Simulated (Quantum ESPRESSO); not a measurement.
# Monolayer Al2ZnS4: surface electronic structure

Wanted: the bands by layer, the work function or ionisation potential, and valence spectra of monolayer Al2ZnS4.

Method: DFT, PBEsol, plane waves, ultrasoft GBRV pseudopotentials, scalar-relativistic, in the first sound run; inputs show where later runs differ, in Quantum ESPRESSO 7.5.

### Step 1. The structure

It takes space group R3m (No. 160, trigonal). Conventional cell: a = 3.688 Å, b = 3.688 Å, c = 36.784 Å, α = 90.00°, β = 90.00°, γ = 120.00°. Nearest to Zn lie 4 S at 2.24 to 2.62 Å. Nearest to S lie 4 Al at 2.24 to 2.56 Å. Nearest to S lie 3 Al at 2.41 Å and 1 Zn at 2.62 Å. Nearest to S lie 3 Al at 2.32 Å. S has 3 Zn at 2.24 Å nearest. Nearest to Al lie 4 S at 2.24 to 2.32 Å. Farther neighbours and most contacts between anions are not listed.

Coordinates:

```cif
data_structure
_symmetry_space_group_name_H-M 'R3m:H'
_symmetry_Int_Tables_number 160
_cell_length_a 3.6880
_cell_length_b 3.6880
_cell_length_c 36.7841
_cell_angle_alpha 90.000
_cell_angle_beta 90.000
_cell_angle_gamma 120.000
_cell_volume 433.29
loop_
_atom_site_label
_atom_site_type_symbol
_atom_site_symmetry_multiplicity
_atom_site_Wyckoff_symbol
_atom_site_fract_x
_atom_site_fract_y
_atom_site_fract_z
_atom_site_occupancy
Zn1 Zn 3 a 0.66667 0.33333 0.10251 1
S1 S 3 a 0.00000 0.00000 0.29550 1
S2 S 3 a 0.66667 0.33333 0.03116 1
S3 S 3 a 0.66667 0.33333 0.20986 1
S4 S 3 a 0.00000 0.00000 0.12152 1
Al1 Al 3 a 0.00000 0.00000 0.23469 1
Al2 Al 3 a 0.00000 0.00000 0.00076 1
```

### Step 2. The crystal that the slab is cut from

The crystal itself, as given and without relaxation, is the reference for what the surface changes.

File scf.in:

```
&control
  calculation = 'scf'
  prefix = 'pes'
  outdir = './tmp'
  pseudo_dir = './pp'
  tprnfor = .true.
  tstress = .true.
/
&system
  ibrav = 0
  nat = 7
  ntyp = 3
  ecutwfc = 40.0
  ecutrho = 200.0
  occupations = 'smearing'
  nbnd = 29
  smearing = 'fd'
  degauss = 0.00367
/
&electrons
  conv_thr = 7e-09
  mixing_beta = 0.5
  electron_maxstep = 120
/
ATOMIC_SPECIES
Zn 65.3800 zn_pbesol_v1.uspp.F.UPF
S 32.0600 s_pbesol_v1.4.uspp.F.UPF
Al 26.9815 al_pbesol_v1.uspp.F.UPF
CELL_PARAMETERS angstrom
 1.844008950 1.064639063 12.261378206
 -1.844008950 1.064639063 12.261378206
 0.000000000 -2.129278127 12.261378206
ATOMIC_POSITIONS crystal
Zn 0.230824000 0.230824000 0.230824000
S 0.704500000 0.704500000 0.704500000
S 0.302171000 0.302171000 0.302171000
S 0.123470000 0.123470000 0.123470000
S 0.878482000 0.878482000 0.878482000
Al 0.765310000 0.765310000 0.765310000
Al 0.999242000 0.999242000 0.999242000
K_POINTS automatic
8 8 8 0 0 0
```

Started as:

```
$ OMP_NUM_THREADS=1 mpirun -n 8 pw.x -nk 8 -in scf.in > scf.out
```

Log:

```text
Program PWSCF v.7.5 starts

     This program is part of the open-source Quantum ESPRESSO suite
     for quantum simulation of materials; please cite
         "P. Giannozzi et al., J. Phys.:Condens. Matter 21 395502 (2009);
         "P. Giannozzi et al., J. Phys.:Condens. Matter 29 465901 (2017);
         "P. Giannozzi et al., J. Chem. Phys. 152 154105 (2020);
          URL
     in publications or presentations arising from this work. More details at

     Parallel version (MPI & OpenMP), running on       8 processor cores
     Number of MPI processes:                 8
     Threads/MPI process:                     1

     MPI processes distributed on     1 nodes
     7562 MiB available memory on the printing compute node when the environment starts

     Current dimensions of program PWSCF are:
     Max number of different atomic species (ntypx) = 10
     Max number of k-points (npk) =  40000
     Max angular momentum in pseudopotentials (lmaxx) =  4
     Message from routine setup:
     using ibrav=0 with symmetry is DISCOURAGED, use correct ibrav instead

     K-points division:     npool     =       8
     Subspace diagonalization in iterative solution of the eigenvalue problem:
     a serial algorithm will be used

     G-vector sticks info
     --------------------
     sticks:   dense  smooth     PW     G-vecs:    dense   smooth      PW
     Sum        2575    2067    673                46617    33273    6191

     Using Slab Decomposition

     bravais-lattice index     =            0
     lattice parameter (alat)  =      23.5174  a.u.
     unit-cell volume          =     974.6587 (a.u.)^3
     number of atoms/cell      =            7
     number of atomic types    =            3
     number of electrons       =        50.00
     number of Kohn-Sham states=           29
     kinetic-energy cutoff     =      40.0000  Ry
     charge density cutoff     =     200.0000  Ry
     scf convergence threshold =      7.0E-09
     mixing beta               =       0.5000
     number of iterations used =            8  plain     mixing
     Exchange-correlation= SLA  PW   PSX  PSC
                           (   1   4  10   8   0   0   0)

     celldm(1)=  23.517429  celldm(2)=   0.000000  celldm(3)=   0.000000
     celldm(4)=   0.000000  celldm(5)=   0.000000  celldm(6)=   0.000000

     crystal axes: (cart. coord. in units of alat)
               a(1) = (   0.148174   0.085548   0.985254 )
               a(2) = (  -0.148174   0.085548   0.985254 )
               a(3) = (   0.000000  -0.171097   0.985254 )

     reciprocal axes: (cart. coord. in units 2 pi/alat)
               b(1) = (  3.374411  1.948217  0.338322 )
               b(2) = ( -3.374411  1.948217  0.338322 )
               b(3) = (  0.000000 -3.896434  0.338322 )

     PseudoPot. # 1 for Zn read from file:
     ./pp/zn_pbesol_v1.uspp.F.UPF
     Pseudo is Ultrasoft, Zval = 20.0
     Generated by new atomic code, or converted to UPF format
     Using radial grid of  943 points,  6 beta functions with:
                l(1) =   0
                l(2) =   0
                l(3) =   1
                l(4) =   1
                l(5) =   2
                l(6) =   2
     Q(r) pseudized with  8 coefficients,  rinner =    1.100   1.100   1.100
                                                       1.100   1.100

     PseudoPot. # 2 for S  read from file:
     ./pp/s_pbesol_v1.4.uspp.F.UPF
     Pseudo is Ultrasoft + core correction, Zval =  6.0
     Generated by new atomic code, or converted to UPF format
     Using radial grid of  907 points,  6 beta functions with:
                l(1) =   0
                l(2) =   0
                l(3) =   1
                l(4) =   1
                l(5) =   2
                l(6) =   2
     Q(r) pseudized with  8 coefficients,  rinner =    1.300   1.300   1.300
                                                       1.300   1.300

     PseudoPot. # 3 for Al read from file:
     ./pp/al_pbesol_v1.uspp.F.UPF
     Pseudo is Ultrasoft + core correction, Zval =  3.0
     Generated by new atomic code, or converted to UPF format
     Using radial grid of  893 points,  3 beta functions with:
                l(1) =   0
                l(2) =   1
                l(3) =   2
     Q(r) pseudized with  8 coefficients,  rinner =    0.900   0.900   0.900
                                                       0.900   0.900

     atomic species   valence    mass     pseudopotential
     Zn               20.00    65.38000     Zn( 1.00)
     S                 6.00    32.06000     S ( 1.00)
     Al                3.00    26.98150     Al( 1.00)

      6 Sym. Ops. (no inversion) found

   Cartesian axes

     site n.     atom                  positions (alat units)
         1        Zn     tau(   1) = (  -0.0000000  -0.0000000   0.6822610  )
         2        S      tau(   2) = (   0.0000000  -0.0000000   2.0823349  )
         3        S      tau(   3) = (   0.0000000  -0.0000000   0.8931458  )
         4        S      tau(   4) = (   0.0000000  -0.0000000   0.3649480  )
         5        S      tau(   5) = (  -0.0000000  -0.0000000   2.5965844  )
         6        Al     tau(   6) = (  -0.0000000  -0.0000000   2.2620748  )
         7        Al     tau(   7) = (   0.0000000  -0.0000000   2.9535223  )

     number of k points=    65  Fermi-Dirac smearing, width (Ry)=  0.0037
                       cart. coord. in units 2pi/alat
        k(    1) = (   0.0000000   0.0000000   0.0000000), wk =   0.0039062
        k(    2) = (   0.0000000  -0.4870542   0.0422903), wk =   0.0234375
        k(    3) = (   0.0000000  -0.9741085   0.0845805), wk =   0.0234375
        k(    4) = (   0.0000000  -1.4611627   0.1268708), wk =   0.0234375
        k(    5) = (   0.0000000   1.9482170  -0.1691611), wk =   0.0117188
        k(    6) = (  -0.4218013  -0.2435271   0.0845805), wk =   0.0234375
        k(    7) = (  -0.4218013  -0.7305814   0.1268708), wk =   0.0468750
        k(    8) = (  -0.4218013  -1.2176356   0.1691611), wk =   0.0468750
        k(    9) = (  -0.4218013   2.1917441  -0.1268708), wk =   0.0468750
        k(   10) = (  -0.4218013   1.7046898  -0.0845805), wk =   0.0468750
        k(   11) = (  -0.4218013   1.2176356  -0.0422903), wk =   0.0468750
        k(   12) = (  -0.4218013   0.7305814   0.0000000), wk =   0.0234375
        k(   13) = (  -0.8436027  -0.4870542   0.1691611), wk =   0.0234375
        k(   14) = (  -0.8436027  -0.9741085   0.2114513), wk =   0.0468750
        k(   15) = (  -0.8436027   2.4352712  -0.0845805), wk =   0.0468750
        k(   16) = (  -0.8436027   1.9482170  -0.0422903), wk =   0.0468750
[...]
5.5742   8.2095   8.4205   8.9918   9.7486

          k =-0.8436-0.4871 0.1692 (  4150 PWs)   bands (ev):

[...]
5.5771   7.3454   8.2446   8.9687   9.8635

          k =-0.8436-0.9741 0.2115 (  4168 PWs)   bands (ev):

[...]
5.1934   7.5841   8.4986   8.8702   9.8871

          k =-0.8436 2.4353-0.0846 (  4184 PWs)   bands (ev):

[...]
5.2013   8.0420   8.4621   9.0968  10.2218

          k =-0.8436 1.9482-0.0423 (  4177 PWs)   bands (ev):

[...]
5.2260   7.9185   8.5920   8.9130  10.2875

          k =-0.8436 1.4612 0.0000 (  4183 PWs)   bands (ev):

[...]
k =-1.2654-0.7306 0.2537 (  4179 PWs)   bands (ev):

[...]
k =-1.2654 2.6788-0.0423 (  4172 PWs)   bands (ev):

[...]
k =-1.2654 2.1917 0.0000 (  4165 PWs)   bands (ev):

[...]
k = 1.6872 0.9741-0.3383 (  4180 PWs)   bands (ev):

[...]
k = 0.0000 0.0000 0.1269 (  4109 PWs)   bands (ev):

[...]
k = 0.0000-0.4871 0.1692 (  4133 PWs)   bands (ev):

[...]
k = 0.0000-0.9741 0.2115 (  4148 PWs)   bands (ev):

[...]
k = 0.0000 2.4353-0.0846 (  4163 PWs)   bands (ev):

[...]
k = 0.0000 1.9482-0.0423 (  4162 PWs)   bands (ev):

[...]
k = 0.0000 1.4612 0.0000 (  4164 PWs)   bands (ev):

[...]
k = 0.0000 0.9741 0.0423 (  4155 PWs)   bands (ev):

[...]
k =-0.4218-0.2435 0.2115 (  4126 PWs)   bands (ev):

[...]
k =-0.4218-0.7306 0.2537 (  4151 PWs)   bands (ev):

[...]
k =-0.4218 2.6788-0.0423 (  4176 PWs)   bands (ev):

[...]
k =-0.4218 2.1917 0.0000 (  4170 PWs)   bands (ev):

[...]
k =-0.4218 1.7047 0.0423 (  4179 PWs)   bands (ev):

[...]
k =-0.4218 1.2176 0.0846 (  4170 PWs)   bands (ev):

[...]
k =-0.8436-0.4871 0.2960 (  4155 PWs)   bands (ev):

[...]
k =-0.8436 2.9223 0.0000 (  4167 PWs)   bands (ev):

[...]
k =-0.8436 2.4353 0.0423 (  4185 PWs)   bands (ev):

[...]
k =-0.8436 1.9482 0.0846 (  4172 PWs)   bands (ev):

[...]
k =-0.8436 1.4612 0.1269 (  4175 PWs)   bands (ev):

[...]
k = 2.1090 1.2176-0.2960 (  4184 PWs)   bands (ev):

[...]
k = 2.1090 0.7306-0.2537 (  4174 PWs)   bands (ev):

[...]
k = 2.1090 0.2435-0.2115 (  4169 PWs)   bands (ev):

[...]
k = 2.1090-0.2435-0.1692 (  4182 PWs)   bands (ev):

[...]
k = 1.6872 0.9741-0.2115 (  4170 PWs)   bands (ev):

[...]
k = 1.6872 0.4871-0.1692 (  4182 PWs)   bands (ev):

[...]
k = 1.2654 0.7306-0.1269 (  4166 PWs)   bands (ev):

[...]
k = 0.0000 0.0000 0.2537 (  4100 PWs)   bands (ev):

[...]
k = 0.0000-0.4871 0.2960 (  4127 PWs)   bands (ev):

[...]
k = 0.0000 2.9223 0.0000 (  4146 PWs)   bands (ev):

[...]
k = 0.0000 2.4353 0.0423 (  4170 PWs)   bands (ev):

[...]
k = 0.0000 1.9482 0.0846 (  4165 PWs)   bands (ev):

[...]
k =-0.4218-0.2435 0.3383 (  4126 PWs)   bands (ev):

[...]
k =-0.4218 3.1659 0.0423 (  4151 PWs)   bands (ev):

[...]
k =-0.4218 2.6788 0.0846 (  4175 PWs)   bands (ev):

[...]
k =-0.4218 2.1917 0.1269 (  4172 PWs)   bands (ev):

[...]
k = 2.5308 1.4612-0.2537 (  4144 PWs)   bands (ev):

[...]
k = 2.5308 0.9741-0.2115 (  4173 PWs)   bands (ev):

[...]
k = 2.5308 0.4871-0.1692 (  4184 PWs)   bands (ev):

[...]
5.1945   8.0705   8.5216   9.0606  10.1526

          k = 2.1090 1.2176-0.1692 (  4180 PWs)   bands (ev):

[...]
5.1073   6.7074   7.7040   8.3699   9.6271

          k = 0.0000 0.0000 0.3806 (  4087 PWs)   bands (ev):

[...]
6.3639   7.1466   8.0591   8.4757   9.6685

          k = 0.0000 3.4094 0.0846 (  4119 PWs)   bands (ev):

[...]
6.1116   7.7695   8.3925   9.0472   9.2232

          k = 0.0000 2.9223 0.1269 (  4156 PWs)   bands (ev):

[...]
5.5762   7.3756   8.2366   8.9358   9.8503

          k = 2.9526 1.7047-0.2115 (  4120 PWs)   bands (ev):

[...]
-0.9881  -0.2300  -0.1930   0.2109   0.3111   0.3194   1.1602   1.6657
     2.2492   2.5382   3.0616   3.1318   3.4514   3.9979   4.8323   5.4746
     6.1119   7.7616   8.4092   9.0278   9.2199

          k = 2.9526 1.2176-0.1692 (  4154 PWs)   bands (ev):

  -118.3903 -72.7533 -72.7002 -72.7002  -8.8356  -8.3466  -7.0967  -6.0334
    -0.9397  -0.2135  -0.1370   0.1709   0.2792   0.3223   0.7897   1.0592
     1.7247   1.9033   2.2286   3.0204   3.3909   3.6764   4.4681   4.9982
     5.5701   8.2045   8.4746   8.9621   9.7361

          k = 0.0000 0.0000-0.5075 (  4090 PWs)   bands (ev):

  -118.3903 -72.7533 -72.7001 -72.7001  -9.2164  -8.7135  -7.2842  -6.3372
    -1.0504  -0.2283  -0.2283   0.2220   0.3189   0.3189   1.1299   2.4311
     2.4311   3.1137   3.4865   3.4865   3.8986   3.8986   4.6077   6.3638
     6.3638   7.1740   8.0711   8.4803   9.3702

     the Fermi energy is     6.3812 ev

!    total energy              =    -571.08295463 Ry
     estimated scf accuracy    <          6.9E-09 Ry
     smearing contrib. (-TS)   =      -0.00038026 Ry
     internal energy E=F+TS    =    -571.08257437 Ry

     The total energy is F=E-TS. E is the sum of the following terms:
     one-electron contribution =    -679.15584554 Ry
     hartree contribution      =     356.69748161 Ry
     xc contribution           =     -83.71933675 Ry
     ewald contribution        =    -164.90487368 Ry

     convergence has been achieved in  13 iterations

     Forces acting on atoms (cartesian axes, Ry/au):

     atom    1 type  1   force =     0.00000000    0.00000000   -0.00233858
     atom    2 type  2   force =    -0.00000000   -0.00000000   -0.00417975
     atom    3 type  2   force =    -0.00000000   -0.00000000   -0.00126239
     atom    4 type  2   force =     0.00000000    0.00000000   -0.00182731
     atom    5 type  2   force =     0.00000000   -0.00000000    0.00300587
     atom    6 type  3   force =    -0.00000000    0.00000000    0.00247562
     atom    7 type  3   force =    -0.00000000    0.00000000    0.00412653

     Total force =     0.007750     Total SCF correction =     0.000250

     Computing stress (Cartesian axis) and pressure

          total   stress  (Ry/bohr**3)                   (kbar)     P=      -25.60
  -0.00019060  -0.00000000   0.00000000          -28.04       -0.00        0.00
   0.00000000  -0.00019060  -0.00000000            0.00      -28.04       -0.00
   0.00000000  -0.00000000  -0.00014090            0.00       -0.00      -20.73

     XML data file, charge density, pseudopotentials, collected wavefunctions

     Called by init_run:

     Called by electrons:

     Called by c_bands:

     Called by *egterg:

     Called by h_psi:
                                        0.00s GPU  (     740 calls)

     General routines

     Parallel routines

=------------------------------------------------------------------------------=
   JOB DONE.
=------------------------------------------------------------------------------=
```

Run time: 7.1 min. Hardware: 8 MPI ranks of Arm Neoverse N1, shared host; 57 min of CPU time.

Numbers from this step:

* free energy: -7769.9794 eV
* Fermi energy: 6.381 eV
* pressure: -2.56 GPa

The run ends at a pressure of -2.56 GPa, with forces up to 0.11 eV/Å.

[end of part 1 of 9]

[Logs are printed without paths, hosts, clocks, repeated set-up lines and the standing remarks that a program may print on its own settings, such as how far it seeks lower states.]

[Hosts, paths, dates, database ids (printed as entryN), source tags and the programs' standing remarks are cut or masked in the printed files.]

[Maps of the electrostatic potential energy from the unnamed code leave out the sawtooth potential of an applied field or a dipole correction, so their vacuum need not be flat; work functions include it.]
